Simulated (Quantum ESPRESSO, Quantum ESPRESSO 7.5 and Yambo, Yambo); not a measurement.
**MoSe2 (P6_3/mmc): G0W0 with Yambo, start to end**

Wanted: ground state, empty states, screening and self-energy for MoSe2 (P6_3/mmc).

Method: PBE and many-body steps on it, plane waves, in Quantum ESPRESSO 7.5 and Yambo 5.3.0.

The database entry behind the starting cell has ideal inner coordinates that were not refined, so it need not match the best structure at ambient conditions.

### Step 1. Set-up

It takes space group P6_3/mmc (No. 194, hexagonal). The conventional cell has a = 3.288 Å, b = 3.288 Å, c = 12.900 Å, α = 90.00°, β = 90.00°, γ = 120.00°. Nearest to Mo lie 6 Se at 2.53 Å. Nearest to Se lie 3 Mo at 2.53 Å. Farther neighbours and most contacts between anions are not listed.

Structure file:

```cif
data_structure
_symmetry_space_group_name_H-M 'P 1'
_symmetry_Int_Tables_number 1
_cell_length_a 3.2880
_cell_length_b 3.2880
_cell_length_c 12.9000
_cell_angle_alpha 90.000
_cell_angle_beta 90.000
_cell_angle_gamma 120.000
_cell_volume 120.78
loop_
_atom_site_label
_atom_site_type_symbol
_atom_site_fract_x
_atom_site_fract_y
_atom_site_fract_z
_atom_site_occupancy
Mo1 Mo 0.33333 0.66667 0.25000 1
Mo2 Mo 0.66667 0.33333 0.75000 1
Se3 Se 0.33333 0.66667 0.62024 1
Se4 Se 0.66667 0.33333 0.12024 1
Se5 Se 0.33333 0.66667 0.87976 1
Se6 Se 0.66667 0.33333 0.37976 1
```

Geometry: measured (diffraction); atoms relaxed with PBE. The runs that relaxed it are not among those shown.

### Step 2. Ground state

This step: Quantum ESPRESSO 7.5; DFT, PBE, plane waves, norm-conserving pseudopotentials.

The ground-state density comes first.

Contents of pw.in:

```
&control
  calculation = 'scf'
  prefix = 'x'
  outdir = 'o'
  pseudo_dir = 'pseudo'
/
&system
  ibrav = 0
  nat = 6
  ntyp = 2
  ecutwfc = 104.0
  nbnd = 69
  force_symmorphic = .true.
/
&electrons
  conv_thr = 1e-10
  electron_maxstep = 80
  mixing_beta = 0.5
/
ATOMIC_SPECIES
  Mo 95.95 Mo.upf
  Se 78.971 Se.upf
CELL_PARAMETERS angstrom
  3.2880000000 0.0000000000 0.0000000000
  -1.6440000000 2.8474915276 0.0000000000
  0.0000000000 0.0000000000 12.9000000000
ATOMIC_POSITIONS crystal
  Mo 0.3333333333 0.6666666667 0.2500000000
  Mo 0.6666666667 0.3333333333 0.7500000000
  Se 0.3333333333 0.6666666667 0.6202353616
  Se 0.6666666667 0.3333333333 0.1202353616
  Se 0.3333333333 0.6666666667 0.8797646383
  Se 0.6666666667 0.3333333333 0.3797646384
K_POINTS automatic
  6 6 2 0 0 0
```

The run is started by

```bash
$ OMP_NUM_THREADS=1 mpirun -n 8 pw.x -nk 8 -in pw.in > pw.out
```

The log of the run:

```text
Program PWSCF v.7.5 starts

     This program is part of the open-source Quantum ESPRESSO suite
     for quantum simulation of materials; please cite
         "P. Giannozzi et al., J. Phys.:Condens. Matter 21 395502 (2009);
         "P. Giannozzi et al., J. Phys.:Condens. Matter 29 465901 (2017);
         "P. Giannozzi et al., J. Chem. Phys. 152 154105 (2020);
     in publications or presentations arising from this work. More details at
     Message from routine setup:
     using ibrav=0 with symmetry is DISCOURAGED, use correct ibrav instead

     G-vector sticks info

     bravais-lattice index     =            0
     lattice parameter (alat)  =       6.2134  a.u.
     unit-cell volume          =     815.0431 (a.u.)^3
     number of atoms/cell      =            6
     number of atomic types    =            2
     number of electrons       =       124.00
     number of Kohn-Sham states=           69
     kinetic-energy cutoff     =     104.0000  Ry
     charge density cutoff     =     416.0000  Ry
     scf convergence threshold =      1.0E-10
     mixing beta               =       0.5000
     number of iterations used =            8  plain     mixing
     Exchange-correlation= PBE
                           (   1   4   3   4   0   0   0)

     celldm(1)=   6.213419  celldm(2)=   0.000000  celldm(3)=   0.000000
     celldm(4)=   0.000000  celldm(5)=   0.000000  celldm(6)=   0.000000

     crystal axes: (cart. coord. in units of alat)
               a(1) = (   1.000000   0.000000   0.000000 )
               a(2) = (  -0.500000   0.866025   0.000000 )
               a(3) = (   0.000000   0.000000   3.923358 )

     reciprocal axes: (cart. coord. in units 2 pi/alat)
               b(1) = (  1.000000  0.577350 -0.000000 )
               b(2) = (  0.000000  1.154701  0.000000 )
               b(3) = (  0.000000 -0.000000  0.254884 )
     Pseudo is Norm-conserving + core correction, Zval = 14.0
     Generated using ONCVPSP code by D. R. Hamann
     Using radial grid of 1640 points,  6 beta functions with:
     Pseudo is Norm-conserving + core correction, Zval = 24.0
     Generated using ONCVPSP code by D. R. Hamann
     Using radial grid of 1214 points,  6 beta functions with:
     Mo               14.00    95.95000     Mo( 1.00)
     Se               24.00    78.97100     Se( 1.00)

     12 Sym. Ops., with inversion, found

   Cartesian axes

     site n.     atom                  positions (alat units)
         1        Mo     tau(   1) = (  -0.0000000   0.5773503   0.9808394  )
         2        Mo     tau(   2) = (   0.5000000   0.2886751   2.9425182  )
         3        Se     tau(   3) = (  -0.0000000   0.5773503   2.4334052  )
         4        Se     tau(   4) = (   0.5000000   0.2886751   0.4717263  )
         5        Se     tau(   5) = (  -0.0000000   0.5773503   3.4516313  )
         6        Se     tau(   6) = (   0.5000000   0.2886751   1.4899525  )

     number of k points=    14
                       cart. coord. in units 2pi/alat
        k(    1) = (   0.0000000   0.0000000   0.0000000), wk =   0.0277778
        k(    2) = (   0.0000000   0.0000000  -0.1274419), wk =   0.0277778
        k(    3) = (   0.0000000   0.1924501   0.0000000), wk =   0.1666667
        k(    4) = (   0.0000000   0.1924501  -0.1274419), wk =   0.1666667
        k(    5) = (   0.0000000   0.3849002   0.0000000), wk =   0.1666667
        k(    6) = (   0.0000000   0.3849002  -0.1274419), wk =   0.1666667
        k(    7) = (   0.0000000  -0.5773503   0.0000000), wk =   0.0833333
        k(    8) = (   0.0000000  -0.5773503  -0.1274419), wk =   0.0833333
        k(    9) = (   0.1666667   0.2886751   0.0000000), wk =   0.1666667
        k(   10) = (   0.1666667   0.2886751  -0.1274419), wk =   0.1666667
        k(   11) = (   0.1666667   0.4811252   0.0000000), wk =   0.3333333
        k(   12) = (   0.1666667   0.4811252  -0.1274419), wk =   0.3333333
        k(   13) = (   0.3333333   0.5773503   0.0000000), wk =   0.0555556
        k(   14) = (   0.3333333   0.5773503  -0.1274419), wk =   0.0555556

     Dense  grid:   116841 G-vectors     FFT dimensions: (  45,  45, 160)

     Initial potential from superposition of free atoms

     starting charge     123.9968, renormalised to     124.0000
     Starting wfcs are   72 randomized atomic wfcs

     per-process dynamical memory:   124.6 Mb

     Self-consistent Calculation

     iteration #  1     ecut=   104.00 Ry     beta= 0.50

     Threshold (ethr) on eigenvalues was too large:
     Diagonalizing with lowered threshold

     total energy              =   -2987.27710821 Ry
     estimated scf accuracy    <       0.59183391 Ry

     iteration #  2     ecut=   104.00 Ry     beta= 0.50

     total energy              =   -2987.13496627 Ry
     estimated scf accuracy    <       2.50211906 Ry

     iteration #  3     ecut=   104.00 Ry     beta= 0.50

     total energy              =   -2987.49939919 Ry
     estimated scf accuracy    <       0.08914457 Ry

     iteration #  4     ecut=   104.00 Ry     beta= 0.50

     total energy              =   -2987.50504296 Ry
     estimated scf accuracy    <       0.00580493 Ry

     iteration #  5     ecut=   104.00 Ry     beta= 0.50

     total energy              =   -2987.50607724 Ry
     estimated scf accuracy    <       0.00196079 Ry

     iteration #  6     ecut=   104.00 Ry     beta= 0.50

     total energy              =   -2987.50621701 Ry
     estimated scf accuracy    <       0.00053037 Ry

     iteration #  7     ecut=   104.00 Ry     beta= 0.50

     total energy              =   -2987.50627619 Ry
     estimated scf accuracy    <       0.00009515 Ry

     iteration #  8     ecut=   104.00 Ry     beta= 0.50

     total energy              =   -2987.50627921 Ry
     estimated scf accuracy    <       0.00001048 Ry

     iteration #  9     ecut=   104.00 Ry     beta= 0.50

     total energy              =   -2987.50628118 Ry
     estimated scf accuracy    <       0.00000087 Ry

     iteration # 10     ecut=   104.00 Ry     beta= 0.50

     total energy              =   -2987.50628124 Ry
     estimated scf accuracy    <       0.00000006 Ry

     iteration # 11     ecut=   104.00 Ry     beta= 0.50

     total energy              =   -2987.50628125 Ry
     estimated scf accuracy    <          2.2E-09 Ry

     iteration # 12     ecut=   104.00 Ry     beta= 0.50

     total energy              =   -2987.50628125 Ry
     estimated scf accuracy    <          1.4E-10 Ry

     iteration # 13     ecut=   104.00 Ry     beta= 0.50

     End of self-consistent calculation

          k = 0.0000 0.0000 0.0000 ( 14581 PWs)   bands (ev):

  -194.5484-194.5484-194.5484-194.5484-134.0470-134.0470-134.0470-134.0470
  -134.0470-134.0470-134.0470-134.0470-133.9988-133.9988-133.9988-133.9988
   -47.6119 -47.6119 -34.2403 -34.2403 -34.2403 -34.2403 -34.2400 -34.2400
   -34.2400 -34.2400 -34.1989 -34.1989 -34.1986 -34.1986 -34.1980 -34.1980
   -34.1977 -34.1977 -34.1836 -34.1832 -34.1815 -34.1812 -21.7761 -21.7760
   -21.5788 -21.5788 -21.5788 -21.5788  -1.2498  -0.9353  -0.3355   0.1298
     7.1142   8.2967  10.1564  11.0942  11.0942  11.1117  11.1117  12.0668
    12.0668  12.1182  12.1182  12.4608  12.8086  13.5667  16.0601  16.0601
    16.1352  16.1352  16.2130  16.2130  16.4276

          k = 0.0000 0.0000-0.1274 ( 14564 PWs)   bands (ev):

  -194.5484-194.5484-194.5484-194.5484-134.0470-134.0470-134.0470-134.0470
  -134.0470-134.0470-134.0470-134.0470-133.9988-133.9988-133.9988-133.9988
   -47.6119 -47.6119 -34.2403 -34.2403 -34.2403 -34.2403 -34.2400 -34.2400
   -34.2400 -34.2400 -34.1988 -34.1988 -34.1988 -34.1988 -34.1978 -34.1978
   -34.1978 -34.1978 -34.1834 -34.1834 -34.1814 -34.1814 -21.7760 -21.7760
   -21.5788 -21.5788 -21.5788 -21.5788  -1.1259  -1.1259  -0.0716  -0.0716
[...]
16.0776  16.0776  16.3400  16.3400  16.3400

          k = 0.0000 0.1925 0.0000 ( 14561 PWs)   bands (ev):

  -194.5484-194.5484-194.5484-194.5484-134.0470-134.0470-134.0470-134.0470
  -134.0470-134.0470-134.0470-134.0470-133.9988-133.9988-133.9988-133.9988
[...]
-34.2389 -34.2389 -34.1991 -34.1990 -34.1987 -34.1987 -34.1986 -34.1983
   -34.1981 -34.1978 -34.1830 -34.1828 -34.1810 -34.1807 -21.7614 -21.7614
   -21.6462 -21.6462 -21.5942 -21.5942  -0.8726  -0.5693  -0.1053   0.3145
     7.5595   8.7186   9.7605  10.1887  10.2720  10.9071  11.4460  11.4915
    11.5186  11.5915  11.9338  12.4914  12.7761  12.9329  15.1492  15.5006
    15.6918  15.7108  15.8927  15.9710  16.4510

          k = 0.0000 0.1925-0.1274 ( 14566 PWs)   bands (ev):

     [... further k-points ...]

     highest occupied, lowest unoccupied level (ev):    13.5667   14.4100

!    total energy              =   -2987.50628125 Ry
     estimated scf accuracy    <          2.3E-12 Ry

     The total energy is the sum of the following terms:
     one-electron contribution =   -2433.06005365 Ry
     hartree contribution      =    1141.59385716 Ry
     xc contribution           =    -272.18382480 Ry
     ewald contribution        =   -1423.85625995 Ry

     convergence has been achieved in  13 iterations

     XML data file, charge density, pseudopotentials, collected wavefunctions

=------------------------------------------------------------------------------=
   JOB DONE.
=------------------------------------------------------------------------------=
```

Run time: 70 s. Hardware: 8 MPI ranks of Arm Neoverse V2, shared host; peak memory 1.7 GiB; 8.2 min of CPU time.

This step gave:

| Quantity | Value |
| --- | --- |
| total energy | -40647.0937 eV |
| gap | 0.8434 eV |
| k of the valence top | 0, 0, 0 |
| k of the conduction bottom | 0.1667, 0.1667, 0 |
| least direct gap | 1.442 eV |

The gap is indirect, with the least direct gap 0.60 eV higher.

### Step 3. Bands along the symmetry lines

The cheap functional maps the bands first; the places of the edges decide which points the dearer methods must see.

Contents of pw.in:

```
&control
  calculation = 'bands'
  prefix = 'x'
  outdir = 'o'
  pseudo_dir = 'pseudo'
/
&system
  ibrav = 0
  nat = 6
  ntyp = 2
  ecutwfc = 104.0
  nbnd = 68
  force_symmorphic = .true.
/
&electrons
  conv_thr = 1e-9
  electron_maxstep = 80
  diago_full_acc = .true.
  diago_thr_init = 5e-6
/
ATOMIC_SPECIES
  Mo 95.95 Mo.upf
  Se 78.971 Se.upf
CELL_PARAMETERS angstrom
  3.2880000000 0.0000000000 0.0000000000
  -1.6440000000 2.8474915276 0.0000000000
  0.0000000000 0.0000000000 12.9000000000
ATOMIC_POSITIONS crystal
  Mo 0.3333333333 0.6666666667 0.2500000000
  Mo 0.6666666667 0.3333333333 0.7500000000
  Se 0.3333333333 0.6666666667 0.6202353616
  Se 0.6666666667 0.3333333333 0.1202353616
  Se 0.3333333333 0.6666666667 0.8797646383
  Se 0.6666666667 0.3333333333 0.3797646384
K_POINTS crystal
  75
  0.00000000 0.00000000 0.00000000 1
  0.06250000 0.00000000 0.00000000 1
  0.12500000 0.00000000 0.00000000 1
  0.18750000 0.00000000 0.00000000 1
  0.25000000 0.00000000 0.00000000 1
  0.31250000 0.00000000 0.00000000 1
  0.37500000 0.00000000 0.00000000 1
  0.43750000 0.00000000 0.00000000 1
  0.50000000 0.00000000 0.00000000 1
  0.47916667 0.04166667 0.00000000 1
  0.45833333 0.08333333 0.00000000 1
  0.43750000 0.12500000 0.00000000 1
  0.41666666 0.16666666 0.00000000 1
  0.39583333 0.20833333 0.00000000 1
  0.37500000 0.25000000 0.00000000 1
  0.35416666 0.29166666 0.00000000 1
  0.33333333 0.33333333 0.00000000 1
  0.29166666 0.29166666 0.00000000 1
  0.25000000 0.25000000 0.00000000 1
  0.20833333 0.20833333 0.00000000 1
  0.16666666 0.16666666 0.00000000 1
  0.12500000 0.12500000 0.00000000 1
  0.08333333 0.08333333 0.00000000 1
  0.04166667 0.04166667 0.00000000 1
  0.00000000 0.00000000 0.00000000 1
  0.00000000 0.00000000 0.06250000 1
  0.00000000 0.00000000 0.12500000 1
  0.00000000 0.00000000 0.18750000 1
  0.00000000 0.00000000 0.25000000 1
  0.00000000 0.00000000 0.31250000 1
  0.00000000 0.00000000 0.37500000 1
  0.00000000 0.00000000 0.43750000 1
  0.00000000 0.00000000 0.50000000 1
  0.06250000 0.00000000 0.50000000 1
  0.12500000 0.00000000 0.50000000 1
  0.18750000 0.00000000 0.50000000 1
  0.25000000 0.00000000 0.50000000 1
  0.31250000 0.00000000 0.50000000 1
  0.37500000 0.00000000 0.50000000 1
  0.43750000 0.00000000 0.50000000 1
  0.50000000 0.00000000 0.50000000 1
  0.47916667 0.04166667 0.50000000 1
  0.45833333 0.08333333 0.50000000 1
  0.43750000 0.12500000 0.50000000 1
  0.41666666 0.16666666 0.50000000 1
  0.39583333 0.20833333 0.50000000 1
  0.37500000 0.25000000 0.50000000 1
  0.35416666 0.29166666 0.50000000 1
  0.33333333 0.33333333 0.50000000 1
  0.29166666 0.29166666 0.50000000 1
  0.25000000 0.25000000 0.50000000 1
  0.20833333 0.20833333 0.50000000 1
  0.16666666 0.16666666 0.50000000 1
  0.12500000 0.12500000 0.50000000 1
  0.08333333 0.08333333 0.50000000 1
  0.04166667 0.04166667 0.50000000 1
  0.00000000 0.00000000 0.50000000 1
  0.50000000 0.00000000 0.50000000 1
  0.50000000 0.00000000 0.43750000 1
  0.50000000 0.00000000 0.37500000 1
  0.50000000 0.00000000 0.31250000 1
  0.50000000 0.00000000 0.25000000 1
  0.50000000 0.00000000 0.18750000 1
  0.50000000 0.00000000 0.12500000 1
  0.50000000 0.00000000 0.06250000 1
  0.50000000 -0.00000000 0.00000000 1
  0.33333333 0.33333333 0.50000000 1
  0.33333333 0.33333333 0.43750000 1
  0.33333333 0.33333333 0.37500000 1
  0.33333333 0.33333333 0.31250000 1
  0.33333333 0.33333333 0.25000000 1
  0.33333333 0.33333333 0.18750000 1
  0.33333333 0.33333333 0.12500000 1
  0.33333333 0.33333333 0.06250000 1
  0.33333333 0.33333333 0.00000000 1
```

The log of the run:

```text
[banner, memory and clock lines left out]
Program PWSCF v.7.5 starts

     Atomic positions and unit cell read from directory:
     o/x.save/

     Message from routine setup:
     using ibrav=0 with symmetry is DISCOURAGED, use correct ibrav instead

     G-vector sticks info

     bravais-lattice index     =            0
     lattice parameter (alat)  =       6.2134  a.u.
     unit-cell volume          =     815.0431 (a.u.)^3
     number of atoms/cell      =            6
     number of atomic types    =            2
     number of electrons       =       124.00
     number of Kohn-Sham states=           68
     kinetic-energy cutoff     =     104.0000  Ry
     charge density cutoff     =     416.0000  Ry
     Exchange-correlation= PBE
                           (   1   4   3   4   0   0   0)

     celldm(1)=   6.213419  celldm(2)=   0.000000  celldm(3)=   0.000000
     celldm(4)=   0.000000  celldm(5)=   0.000000  celldm(6)=   0.000000

     crystal axes: (cart. coord. in units of alat)
               a(1) = (   1.000000   0.000000   0.000000 )
               a(2) = (  -0.500000   0.866025   0.000000 )
               a(3) = (   0.000000   0.000000   3.923358 )

     reciprocal axes: (cart. coord. in units 2 pi/alat)
               b(1) = (  1.000000  0.577350 -0.000000 )
               b(2) = (  0.000000  1.154701  0.000000 )
               b(3) = (  0.000000 -0.000000  0.254884 )
     Pseudo is Norm-conserving + core correction, Zval = 14.0
     Generated using ONCVPSP code by D. R. Hamann
     Using radial grid of 1640 points,  6 beta functions with:
     Pseudo is Norm-conserving + core correction, Zval = 24.0
     Generated using ONCVPSP code by D. R. Hamann
     Using radial grid of 1214 points,  6 beta functions with:
     Mo               14.00    95.95000     Mo( 1.00)
     Se               24.00    78.97100     Se( 1.00)

     12 Sym. Ops., with inversion, found

   Cartesian axes

     site n.     atom                  positions (alat units)
         1        Mo     tau(   1) = (  -0.0000000   0.5773503   0.9808394  )
         2        Mo     tau(   2) = (   0.5000000   0.2886751   2.9425182  )
         3        Se     tau(   3) = (  -0.0000000   0.5773503   2.4334052  )
         4        Se     tau(   4) = (   0.5000000   0.2886751   0.4717263  )
         5        Se     tau(   5) = (  -0.0000000   0.5773503   3.4516313  )
         6        Se     tau(   6) = (   0.5000000   0.2886751   1.4899525  )

     number of k points=    75
                       cart. coord. in units 2pi/alat
        k(    1) = (   0.0000000   0.0000000   0.0000000), wk =   0.0266667
        k(    2) = (   0.0625000   0.0360844   0.0000000), wk =   0.0266667
        k(    3) = (   0.1250000   0.0721688   0.0000000), wk =   0.0266667
[...]
[... 63 further rows ...]
        k(   74) = (   0.3333333   0.5773503   0.0159302), wk =   0.0266667
        k(   75) = (   0.3333333   0.5773503   0.0000000), wk =   0.0266667

     Dense  grid:   116841 G-vectors     FFT dimensions: (  45,  45, 160)

     The potential is recalculated from file :
     o/x.save/charge-density

     Starting wfcs are   72 randomized atomic wfcs

     Band Structure Calculation

     End of band structure calculation

          k = 0.0000 0.0000 0.0000 ( 14581 PWs)   bands (ev):

  -194.5484-194.5484-194.5484-194.5484-134.0470-134.0470-134.0470-134.0470
  -134.0470-134.0470-134.0470-134.0470-133.9988-133.9988-133.9988-133.9988
   -47.6119 -47.6119 -34.2403 -34.2403 -34.2403 -34.2403 -34.2400 -34.2400
   -34.2400 -34.2400 -34.1989 -34.1989 -34.1986 -34.1986 -34.1980 -34.1980
   -34.1977 -34.1977 -34.1836 -34.1832 -34.1815 -34.1812 -21.7761 -21.7760
[...]
16.1353  16.1358  16.2130  16.2135

          k = 0.0625 0.0361 0.0000 ( 14579 PWs)   bands (ev):

  -194.5484-194.5484-194.5484-194.5484-134.0470-134.0470-134.0470-134.0470
[...]
16.0636  16.1188  16.1308  16.1474

          k = 0.1250 0.0722 0.0000 ( 14567 PWs)   bands (ev):

[...]
15.8074  15.8443  15.8830  16.1499

[...]
k = 0.3333 0.5774 0.0159 ( 14649 PWs)   bands (ev):

[...]
15.1981  16.2417  16.2417  16.2527

          k = 0.3333 0.5774 0.0000 ( 14634 PWs)   bands (ev):

  -194.5484-194.5484-194.5484-194.5484-134.0470-134.0470-134.0470-134.0470
  -134.0470-134.0470-134.0470-134.0470-133.9988-133.9988-133.9988-133.9988
[...]
8.0004   8.2189   8.5316   8.5316   9.0063   9.3325   9.8213   9.8213
     9.9591   9.9591  11.1944  11.1944  13.0977  13.3089  14.7506  14.7506
    15.1889  16.2397  16.2398  16.2660

     XML data file, pseudopotentials, collected wavefunctions
```

Wall time 63 s (8 MPI ranks); peak memory 1.5 GiB; 7.1 min of CPU time.

This step gave:

```yaml
gap: 0.8434 eV
k_of_the_valence_top: 0, 0, 0
k_of_the_conduction_bottom: 0.1667, 0.1667, 0
least_direct_gap: 1.442 eV
```

The gap is 0.843 eV, as in the run before at this level.

The electronic bands at the labelled points (eV, zero at the top of the highest filled band):

```tsv
point	band 59	band 60	band 61	band 62	band 63	band 64	band 65	band 66
Γ	-1.45	-1.11	-0.76	0.00	2.49	2.49	2.57	2.57
halfway	-1.68	-1.31	-1.27	-1.14	1.18	1.77	1.99	2.03
M	-1.17	-1.13	-1.07	-0.86	1.58	1.62	1.83	2.17
halfway	-2.51	-2.05	-0.73	-0.51	1.45	1.59	2.16	2.23
K	-2.37	-2.37	-0.47	-0.26	1.18	1.18	1.62	2.67
halfway	-1.44	-1.30	-1.12	-1.07	0.84	1.71	1.71	1.76
Γ	-1.45	-1.11	-0.76	0.00	2.49	2.49	2.57	2.57
halfway	-1.46	-1.46	-0.44	-0.04	2.50	2.50	2.54	2.54
A	-1.47	-1.47	-0.17	-0.17	2.51	2.51	2.51	2.51
halfway	-1.72	-1.72	-1.14	-1.14	1.51	1.51	1.89	1.89
L	-1.11	-1.11	-1.00	-1.00	1.60	1.60	2.01	2.01
halfway	-2.33	-2.33	-0.62	-0.62	1.53	1.53	2.20	2.20
H	-2.57	-2.57	-0.38	-0.38	1.19	1.19	2.11	2.11
halfway	-1.44	-1.44	-1.09	-1.09	1.19	1.19	1.85	1.85
A	-1.47	-1.47	-0.17	-0.17	2.51	2.51	2.51	2.51
jump to L	-1.11	-1.11	-1.00	-1.00	1.60	1.60	2.01	2.01
halfway	-1.15	-1.09	-1.08	-0.90	1.58	1.62	1.88	2.13
M	-1.17	-1.13	-1.07	-0.86	1.58	1.62	1.83	2.17
jump to H	-2.57	-2.57	-0.38	-0.38	1.19	1.19	2.11	2.11
halfway	-2.46	-2.46	-0.45	-0.30	1.19	1.19	1.76	2.51
K	-2.37	-2.37	-0.47	-0.26	1.18	1.18	1.62	2.67
```

(Part 1 of 3 ends here.)

[Paths, hosts, dates, memory and timing lines, banners, echoed tables and standing remarks are left out of the program output.]

[Logs are printed without paths, hosts, clocks, repeated set-up lines and the standing remarks that a program may print on its own settings, such as how far it seeks lower states.]

[Runs of the session that timed out or met a known fault of the program may be left out.]

[Hosts, paths, dates, database ids (printed as entryN), source tags and the programs' standing remarks are cut or masked in the printed files.]
